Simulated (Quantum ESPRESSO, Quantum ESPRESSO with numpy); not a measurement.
# BeSe under uniaxial strain along [110], part 3 of 3

How do the gap, the valleys and the masses of BeSe change under stress along [110]? The cell was relaxed beforehand at this level; its volume lies 6.7 % over that of the starting entry.

Quantum ESPRESSO 7.5; DFT PBE, scalar-relativistic, plane waves, GBRV ultrasoft pseudopotentials.

So far, gap (eV): step 4 (band edges, strain +0 %) 2.67; step 8 (strain 0.005) 2.64; step 10 (strain -0.01) 2.58; step 12 (strain 0.01) 2.61; step 14 (strain -0.015) 2.54.

The database entry behind the starting cell differs from later determinations by our own check (about 1.3 % short), so it need not match the best structure at ambient conditions.

## (16) Band edges, strain +1.5 %

bands.in reads:

```
&CONTROL
  verbosity = 'high'
  calculation   = 'bands'
  prefix        = 'x'
  outdir        = './tmp'
  pseudo_dir    = './pseudo'
/
&SYSTEM
  nbnd = 13
  ibrav       = 0
  nat         = 2
  ntyp        = 2
  ecutwfc     = 45.0
  ecutrho     = 270.0
  occupations = 'smearing'
  smearing    = 'gaussian'
  degauss     = 0.001
/
&ELECTRONS
  diago_full_acc = .true.
  diago_thr_init = 1.0d-9
  conv_thr         = 1.0d-10
  mixing_beta      = 0.7
  electron_maxstep = 100
/
ATOMIC_SPECIES
 Be      9.0122  Be.upf
 Se     78.9710  Se.upf
CELL_PARAMETERS angstrom
     0.019800750    2.609671110    2.576238091
     2.609671110    0.019800750    2.576238091
     2.629471860    2.629471860    0.000000000
ATOMIC_POSITIONS crystal
 Be    -0.000771037  -0.000771037   0.000771037
 Se     0.750771037   0.750771037   0.749228963
K_POINTS crystal
 159
   0.000000000  0.500000000  0.500000000 1
   0.000126055  0.516613682  0.516739738 1
   0.016613682  0.500126055  0.516739738 1
   0.016400841  0.516400841  0.500000000 1
   0.011836782  0.511836782  0.523673564 1
  -0.011658513  0.511658513  0.500000000 1
   0.011686281  0.523344793  0.511836782 1
  -0.011508011  0.500150501  0.511836782 1
      [... 151 more points cut here ...]
```

Started as:

```bash
$ OMP_NUM_THREADS=1 mpirun -n 4 pw.x -nk 4 -in bands.in > bands.out
```

What it wrote:

```text
[banner, memory and clock lines left out]
Program PWSCF v.7.5

     Atomic positions and unit cell read from directory:
     ./tmp/x.save/

     Message from routine setup:
     using ibrav=0 with symmetry is DISCOURAGED, use correct ibrav instead

     G-vector sticks info

     bravais-lattice index     =            0
     lattice parameter (alat)  =       6.9299  a.u.
     unit-cell volume          =     236.7877 (a.u.)^3
     number of atoms/cell      =            2
     number of atomic types    =            2
     number of electrons       =        10.00
[...]
k = 0.7026 0.0180-0.0000 (  1207 PWs)   bands (ev):

   -94.5135  -6.8305   0.1496   2.5556   2.5767   7.8294   9.3774  16.4846
    16.5571  19.2739  19.5422  21.2481  21.3458

          k = 0.7026-0.0053 0.0233 (  1204 PWs)   bands (ev):

   -94.5135  -6.8306   0.1496   2.5572   2.5748   7.8295   9.3776  16.5214
    16.5355  19.2703  19.5437  21.1899  21.3295

     [... levels at further points cut ...]
          k = 0.0101-0.0101-0.0101 (  1241 PWs)   bands (ev):

   -94.5135  -8.5130   5.0165   5.1009   5.1278   9.2300  10.0407  10.1228
    10.2171  16.9724  17.4013  17.6815  19.4412

     XML data file, pseudopotentials, collected wavefunctions
```

Elapsed: 15 s, on 4 MPI ranks of Arm Neoverse V1, shared host; peak memory 0.1 GiB; 60 s of CPU time.

Principal masses from central differences at 0.008 and 0.03 1/Å; none where several bands meet, where no mass tensor could be fitted or where the gap at the point is too small for a parabola; 0.04 and 0.08 1/Å away from Γ, extrapolated to zero step, since the plane-wave count jumps with k; none for the valence maximum, since another band lies close below it and the curvature changes within a few kT or between the two step lengths. Band extrema:

| band | point | k1 | k2 | k3 | valleys in the zone | degeneracy | E - E_VBM (eV) | direct gap there (eV) | m1 (m_e) | m2 (m_e) | m3 (m_e) | DOS mass of one valley (m_e) | conductivity mass (m_e) | non-parabolicity (1/eV) |
| --- | --- | --- | --- | --- | --- | --- | --- | --- | --- | --- | --- | --- | --- | --- |
| conduction | (0,0.5,0.5) | 0 | 0.5 | 0.5 | 2 | 1 | 2.673 | 5.222 | 0.269 | 0.27 | 0.906 | 0.404 | 0.352 | - |
| conduction | (0.5,0.5,0) | 0.5 | 0.5 | 0 | 1 | 1 | 2.581 | 5.146 | 0.253 | 0.305 | 0.881 | 0.409 | 0.359 | - |
| valence | Γ | 0 | 0 | 0 | 1 | 1 | 0 | 4.085 | - | - | - | - | - | - |

The gap is 2.581 eV, -87 meV against the first member of the series.

## (17) Cell, strain -2 %

The cell differs from the one that the last finished run ended in (c 3.719 → 3.590 Å, α 59.5 → 60.6°, β 59.5 → 60.6°; other edges change by under 0.2 %).

relax.in reads:

```
&CONTROL
  calculation   = 'relax'
  prefix        = 'x'
  outdir        = './tmp'
  pseudo_dir    = './pseudo'
  tprnfor       = .true.
  tstress       = .true.
  forc_conv_thr = 1.5d-04
  etot_conv_thr = 1.0d-06
  nstep         = 40
/
&SYSTEM
  ibrav       = 0
  nat         = 2
  ntyp        = 2
  ecutwfc     = 45.0
  ecutrho     = 270.0
  occupations = 'smearing'
  smearing    = 'gaussian'
  degauss     = 0.001
/
&ELECTRONS
  conv_thr         = 1.0d-10
  mixing_beta      = 0.7
  electron_maxstep = 100
/
&IONS
/
ATOMIC_SPECIES
 Be      9.0122  Be.upf
 Se     78.9710  Se.upf
CELL_PARAMETERS angstrom
    -0.026743094    2.565543510    2.610230472
     2.565543510   -0.026743094    2.610230472
     2.538800417    2.538800417    0.000000000
ATOMIC_POSITIONS crystal
 Be     0.000000000   0.000000000   0.000000000
 Se     0.750000000   0.750000000   0.750000000
K_POINTS automatic
 6 6 6 0 0 0
```

Started as:

```bash
$ OMP_NUM_THREADS=1 mpirun -n 4 pw.x -nk 4 -in relax.in > relax.out
```

What it wrote:

```text
[banner, memory and clock lines left out]
Program PWSCF v.7.5

     Message from routine setup:
     using ibrav=0 with symmetry is DISCOURAGED, use correct ibrav instead

     G-vector sticks info

     bravais-lattice index     =            0
     lattice parameter (alat)  =       6.9165  a.u.
     unit-cell volume          =     231.8553 (a.u.)^3
     number of atoms/cell      =            2
     number of atomic types    =            2
[...]
bfgs converged in   5 scf cycles and   4 bfgs steps
     (criteria: energy <  1.0E-06 Ry, force <  1.5E-04 Ry/Bohr)

     End of BFGS Geometry Optimization

     Final energy             =     -71.9654156584 Ry

     File ./tmp/x.bfgs deleted, as requested
Begin final coordinates

ATOMIC_POSITIONS (crystal)
Be               0.0011179970        0.0011179970       -0.0011179970
Se               0.7488820030        0.7488820030        0.7511179970
End final coordinates

     XML data file, charge density, pseudopotentials, collected wavefunctions
[key lines of the parts left out:]
!    total energy              =     -71.96541566 Ry
the Fermi energy is     6.7035 ev
convergence has been achieved in   2 iterations
```

Elapsed: 11 s, on 4 MPI ranks; peak memory 0.1 GiB.

With a free strain of +0.07 % and +0.76 %, built into this cell, the stress on the free axes is gone.

## (18) Band edges, strain -2 %

bands.in reads:

```
&CONTROL
  verbosity = 'high'
  calculation   = 'bands'
  prefix        = 'x'
  outdir        = './tmp'
  pseudo_dir    = './pseudo'
/
&SYSTEM
  nbnd = 13
  ibrav       = 0
  nat         = 2
  ntyp        = 2
  ecutwfc     = 45.0
  ecutrho     = 270.0
  occupations = 'smearing'
  smearing    = 'gaussian'
  degauss     = 0.001
/
&ELECTRONS
  diago_full_acc = .true.
  diago_thr_init = 1.0d-9
  conv_thr         = 1.0d-10
  mixing_beta      = 0.7
  electron_maxstep = 100
/
ATOMIC_SPECIES
 Be      9.0122  Be.upf
 Se     78.9710  Se.upf
CELL_PARAMETERS angstrom
    -0.026743094    2.565543510    2.610230472
     2.565543510   -0.026743094    2.610230472
     2.538800417    2.538800417    0.000000000
ATOMIC_POSITIONS crystal
 Be     0.001117997   0.001117997  -0.001117997
 Se     0.748882003   0.748882003   0.751117997
K_POINTS crystal
 159
   0.000000000  0.500000000  0.500000000 1
  -0.000170252  0.516332757  0.516162505 1
   0.016332757  0.499829748  0.516162505 1
   0.016617243  0.516617243  0.500000000 1
   0.011428617  0.511428617  0.522857234 1
  -0.011669390  0.511669390  0.500000000 1
   0.011629779  0.523299169  0.511428617 1
  -0.011870552  0.499798838  0.511428617 1
      [... 151 more points cut here ...]
```

Started as:

```bash
$ OMP_NUM_THREADS=1 mpirun -n 4 pw.x -nk 4 -in bands.in > bands.out
```

What it wrote:

```text
[banner, memory and clock lines left out]
Program PWSCF v.7.5

     Atomic positions and unit cell read from directory:
     ./tmp/x.save/

     Message from routine setup:
     using ibrav=0 with symmetry is DISCOURAGED, use correct ibrav instead

     G-vector sticks info

     bravais-lattice index     =            0
     lattice parameter (alat)  =       6.9165  a.u.
     unit-cell volume          =     231.8553 (a.u.)^3
     number of atoms/cell      =            2
     number of atomic types    =            2
     number of electrons       =        10.00
[...]
k = 0.7134 0.0307 0.0000 (  1177 PWs)   bands (ev):

   -94.2212  -6.6155   0.3440   2.6462   2.6699   7.9564   9.5113  16.9001
    16.9772  19.8465  20.0059  21.5064  21.6757

          k = 0.7134 0.0074 0.0233 (  1180 PWs)   bands (ev):

   -94.2212  -6.6154   0.3439   2.6445   2.6721   7.9562   9.5110  16.9252
    16.9313  19.8526  19.9886  21.5853  21.7275

     [... levels at further points cut ...]
          k = 0.0101-0.0101-0.0101 (  1215 PWs)   bands (ev):

   -94.2212  -8.4072   5.2472   5.2700   5.4436   9.6019  10.2256  10.4219
    10.4706  17.3256  17.6370  18.0512  19.5787

     XML data file, pseudopotentials, collected wavefunctions
```

Wall time 14 s (4 MPI ranks); peak memory 0.1 GiB.

Principal masses from central differences at 0.008 and 0.03 1/Å; none where several bands meet, where no mass tensor could be fitted or where the gap at the point is too small for a parabola; 0.04 and 0.08 1/Å away from Γ, extrapolated to zero step, since the plane-wave count jumps with k. Band extrema:

| band | point | k1 | k2 | k3 | valleys in the zone | degeneracy | E - E_VBM (eV) | direct gap there (eV) | m1 (m_e) | m2 (m_e) | m3 (m_e) | DOS mass of one valley (m_e) | conductivity mass (m_e) | non-parabolicity (1/eV) |
| --- | --- | --- | --- | --- | --- | --- | --- | --- | --- | --- | --- | --- | --- | --- |
| conduction | (0,0.5,0.5) | 0 | 0.5 | 0.5 | 2 | 1 | 2.487 | 5.254 | 0.27 | 0.272 | 0.875 | 0.401 | 0.352 | - |
| conduction | (0.5,0.5,0) | 0.5 | 0.5 | 0 | 1 | 1 | 2.592 | 5.112 | 0.235 | 0.302 | 0.904 | 0.4 | 0.346 | - |
| valence | Γ | 0 | 0 | 0 | 1 | 1 | 0 | 4.14 | 0.163 | 0.493 | 3.7 | 0.668 | 0.356 | - |

The gap is 2.487 eV, -181 meV against the first member of the series.

## (19) Cell, strain +2 %

The cell differs from the one that the last finished run ended in (a 3.660 → 3.668 Å, b 3.660 → 3.668 Å, c 3.590 → 3.737 Å, α 60.6 → 59.4°, β 60.6 → 59.4°, γ 60.1 → 59.9°).

Changes to relax.in since step 17:

```diff
@@ -32,5 +32,5 @@
 CELL_PARAMETERS angstrom
-    -0.026743094    2.565543510    2.610230472
-     2.565543510   -0.026743094    2.610230472
-     2.538800417    2.538800417    0.000000000
+     0.026434213    2.615990710    2.571300428
+     2.615990710    0.026434213    2.571300428
+     2.642424923    2.642424923    0.000000000
 ATOMIC_POSITIONS crystal
```

Started as:

```bash
$ OMP_NUM_THREADS=1 mpirun -n 4 pw.x -nk 4 -in relax.in > relax.out
```

What it wrote:

```text
[banner, memory and clock lines left out]
Program PWSCF v.7.5

     Message from routine setup:
     using ibrav=0 with symmetry is DISCOURAGED, use correct ibrav instead

     G-vector sticks info

     bravais-lattice index     =            0
     lattice parameter (alat)  =       6.9319  a.u.
     unit-cell volume          =     237.4693 (a.u.)^3
     number of atoms/cell      =            2
     number of atomic types    =            2
[...]
bfgs converged in   5 scf cycles and   4 bfgs steps
     (criteria: energy <  1.0E-06 Ry, force <  1.5E-04 Ry/Bohr)

     End of BFGS Geometry Optimization

     Final energy             =     -71.9654752016 Ry

     File ./tmp/x.bfgs deleted, as requested
Begin final coordinates

ATOMIC_POSITIONS (crystal)
Be              -0.0010184424       -0.0010184424        0.0010184424
Se               0.7510184424        0.7510184424        0.7489815576
End final coordinates

     XML data file, charge density, pseudopotentials, collected wavefunctions
[key lines of the parts left out:]
!    total energy              =     -71.96547520 Ry
the Fermi energy is     6.2794 ev
convergence has been achieved in   2 iterations
```

The job ended after 10 s (4 MPI ranks; peak memory 0.1 GiB).

With a free strain of -0.04 % and -0.74 %, built into this cell, the stress on the free axes is gone.

## (20) Band edges, strain +2 %

bands.in reads:

```
&CONTROL
  verbosity = 'high'
  calculation   = 'bands'
  prefix        = 'x'
  outdir        = './tmp'
  pseudo_dir    = './pseudo'
/
&SYSTEM
  nbnd = 13
  ibrav       = 0
  nat         = 2
  ntyp        = 2
  ecutwfc     = 45.0
  ecutrho     = 270.0
  occupations = 'smearing'
  smearing    = 'gaussian'
  degauss     = 0.001
/
&ELECTRONS
  diago_full_acc = .true.
  diago_thr_init = 1.0d-9
  conv_thr         = 1.0d-10
  mixing_beta      = 0.7
  electron_maxstep = 100
/
ATOMIC_SPECIES
 Be      9.0122  Be.upf
 Se     78.9710  Se.upf
CELL_PARAMETERS angstrom
     0.026434213    2.615990710    2.571300428
     2.615990710    0.026434213    2.571300428
     2.642424923    2.642424923    0.000000000
ATOMIC_POSITIONS crystal
 Be    -0.001018442  -0.001018442   0.001018442
 Se     0.751018442   0.751018442   0.748981558
K_POINTS crystal
 159
   0.000000000  0.500000000  0.500000000 1
   0.000168285  0.516653914  0.516822200 1
   0.016653914  0.500168285  0.516822200 1
   0.016369407  0.516369407  0.500000000 1
   0.011895091  0.511895091  0.523790183 1
  -0.011657100  0.511657100  0.500000000 1
   0.011693914  0.523351014  0.511895091 1
  -0.011455923  0.500201177  0.511895091 1
      [... 151 more points cut here ...]
```

Started as:

```bash
$ OMP_NUM_THREADS=1 mpirun -n 4 pw.x -nk 4 -in bands.in > bands.out
```

What it wrote:

```text
[banner, memory and clock lines left out]
Program PWSCF v.7.5

     Atomic positions and unit cell read from directory:
     ./tmp/x.save/

     Message from routine setup:
     using ibrav=0 with symmetry is DISCOURAGED, use correct ibrav instead

     G-vector sticks info

     bravais-lattice index     =            0
     lattice parameter (alat)  =       6.9319  a.u.
     unit-cell volume          =     237.4693 (a.u.)^3
     number of atoms/cell      =            2
     number of atomic types    =            2
     number of electrons       =        10.00
[...]
k = 0.7012 0.0163-0.0000 (  1210 PWs)   bands (ev):

   -94.5542  -6.8582   0.1232   2.5417   2.5693   7.8128   9.3608  16.3977
    16.4967  19.1962  19.4723  21.2142  21.3013

          k = 0.7012-0.0071 0.0234 (  1208 PWs)   bands (ev):

   -94.5542  -6.8583   0.1232   2.5432   2.5674   7.8130   9.3611  16.4501
    16.4641  19.1911  19.4731  21.1396  21.2844

     [... levels at further points cut ...]
          k = 0.0101-0.0101-0.0101 (  1238 PWs)   bands (ev):

   -94.5542  -8.5271   4.9634   5.0781   5.1084   9.1635   9.9851  10.0999
    10.2176  16.9272  17.3152  17.6839  19.3501

     XML data file, pseudopotentials, collected wavefunctions
```

Run time: 14 s. Hardware: 4 MPI ranks; peak memory 0.1 GiB; 56 s of CPU time.

Principal masses from central differences at 0.008 and 0.03 1/Å; none where several bands meet, where no mass tensor could be fitted or where the gap at the point is too small for a parabola; 0.04 and 0.08 1/Å away from Γ, extrapolated to zero step, since the plane-wave count jumps with k; none for the valence maximum, since another band lies close below it and the curvature changes within a few kT or between the two step lengths. Band extrema:

| band | point | k1 | k2 | k3 | valleys in the zone | degeneracy | E - E_VBM (eV) | direct gap there (eV) | m1 (m_e) | m2 (m_e) | m3 (m_e) | DOS mass of one valley (m_e) | conductivity mass (m_e) | non-parabolicity (1/eV) |
| --- | --- | --- | --- | --- | --- | --- | --- | --- | --- | --- | --- | --- | --- | --- |
| conduction | (0,0.5,0.5) | 0 | 0.5 | 0.5 | 2 | 1 | 2.676 | 5.213 | 0.269 | 0.27 | 0.91 | 0.404 | 0.352 | - |
| conduction | (0.5,0.5,0) | 0.5 | 0.5 | 0 | 1 | 1 | 2.55 | 5.11 | 0.249 | 0.319 | 0.876 | 0.411 | 0.362 | - |
| valence | Γ | 0 | 0 | 0 | 1 | 1 | 0 | 4.038 | - | - | - | - | - | - |

The gap is 2.550 eV, -118 meV against the first member of the series.

## (21) The series

This step: DFT PBE, scalar-relativistic, plane waves, GBRV ultrasoft pseudopotentials (Quantum ESPRESSO with numpy post-processing).

Strain along 110 imposed, the two axes across it free; first free axis [1-10], second 001. Series, by row:

| imposed strain | strain of the first free axis | strain of the second free axis | pressure (GPa) | volume (Å³/atom) | gap (eV) | VBM | CBM | electron conductivity mass (m_e) | hole conductivity mass (m_e) | next valence level below the top (eV) | next conduction valley above the bottom (eV) |
| --- | --- | --- | --- | --- | --- | --- | --- | --- | --- | --- | --- |
| -0.02 | 6.50e-4 | 0.00757 | 0.97 | 17.18 | 2.487 | Γ | (0,0.5,0.5) | 0.352 | 0.356 | - | 0.1043 |
| -0.015 | 5.00e-4 | 0.00572 | 0.72 | 17.23 | 2.535 | Γ | (0,0.5,0.5) | 0.352 | 0.357 | - | 0.0806 |
| -0.01 | 3.60e-4 | 0.00386 | 0.48 | 17.29 | 2.581 | Γ | (0,0.5,0.5) | 0.352 | 0.358 | 0.0788 | 0.0554 |
| -0.005 | 2.80e-4 | 0.00201 | 0.24 | 17.34 | 2.626 | Γ | (0,0.5,0.5) | 0.352 | - | 0.039 | 0.0286 |
| 0 | 1.10e-4 | 1.50e-4 | 0.01 | 17.39 | 2.669 | Γ | (0,0.5,0.5) | 0.352 | 0.772 | - | - |
| 0.005 | -4.00e-5 | -0.00176 | -0.21 | 17.44 | 2.641 | Γ | (0.5,0.5,0) | 0.354 | - | 0.0044 | 0.029 |
| 0.01 | -1.60e-4 | -0.00365 | -0.43 | 17.49 | 2.611 | Γ | (0.5,0.5,0) | 0.357 | - | 0.009 | 0.0599 |
| 0.015 | -2.90e-4 | -0.00555 | -0.64 | 17.54 | 2.581 | Γ | (0.5,0.5,0) | 0.359 | - | 0.0134 | 0.092 |
| 0.02 | -4.10e-4 | -0.00745 | -0.84 | 17.59 | 2.55 | Γ | (0.5,0.5,0) | 0.362 | - | 0.0177 | 0.1252 |

## (22) Summary of results

| Property | Result |
| --- | --- |
| strain -2 % | gap 2.487 eV, electron conductivity mass 0.352 mₑ |
| strain -1.5 % | gap 2.535 eV, electron conductivity mass 0.352 mₑ |
| strain -1 % | gap 2.581 eV, electron conductivity mass 0.352 mₑ |
| strain -0.5 % | gap 2.626 eV, electron conductivity mass 0.352 mₑ |
| strain +0 % | gap 2.669 eV, electron conductivity mass 0.352 mₑ |
| strain +0.5 % | gap 2.641 eV, electron conductivity mass 0.354 mₑ |
| strain +1 % | gap 2.611 eV, electron conductivity mass 0.357 mₑ |
| strain +1.5 % | gap 2.581 eV, electron conductivity mass 0.359 mₑ |
| strain +2 % | gap 2.550 eV, electron conductivity mass 0.362 mₑ |

**Reading.** Under compression the gap changes by -91 meV for each per cent of compression (line through 5 points, worst residual 2 meV). Under tension the gap changes by -59 meV for each per cent of tension (line through 5 points, worst residual 1 meV). At small strain [1-10] responds with -0.03 times the imposed strain, and [001] with -0.38 times. The strain splits the valence top: the next level lies 79 meV below it at -1 % and 9 meV below it at +1 %. Without spin–orbit coupling, spacings that are not well above its splitting, and the hole masses, are not those of the real crystal. The structure type is kept, and no dislocations or phase changes relieve the strain. The electron mass in the table averages three directions; which valleys are lowest decides the masses in and across the plane. Masses in the series are curvatures where the edge is a single band and thermal averages where it is degenerate or crowded, so they are not all alike in kind. Semilocal functionals usually give gaps that are too small, and light masses that are too light along with them. Spin–orbit coupling is left out, which can shift and split bands of the heavier elements.

[Launcher and loader lines and one remark on files are left out of these logs.]

[Logs are printed without paths, hosts, clocks, repeated set-up lines and the standing remarks that a program may print on its own settings, such as how far it seeks lower states.]

[Hosts, paths, dates, database ids (printed as entryN), source tags and the programs' standing remarks are cut or masked in the printed files.]
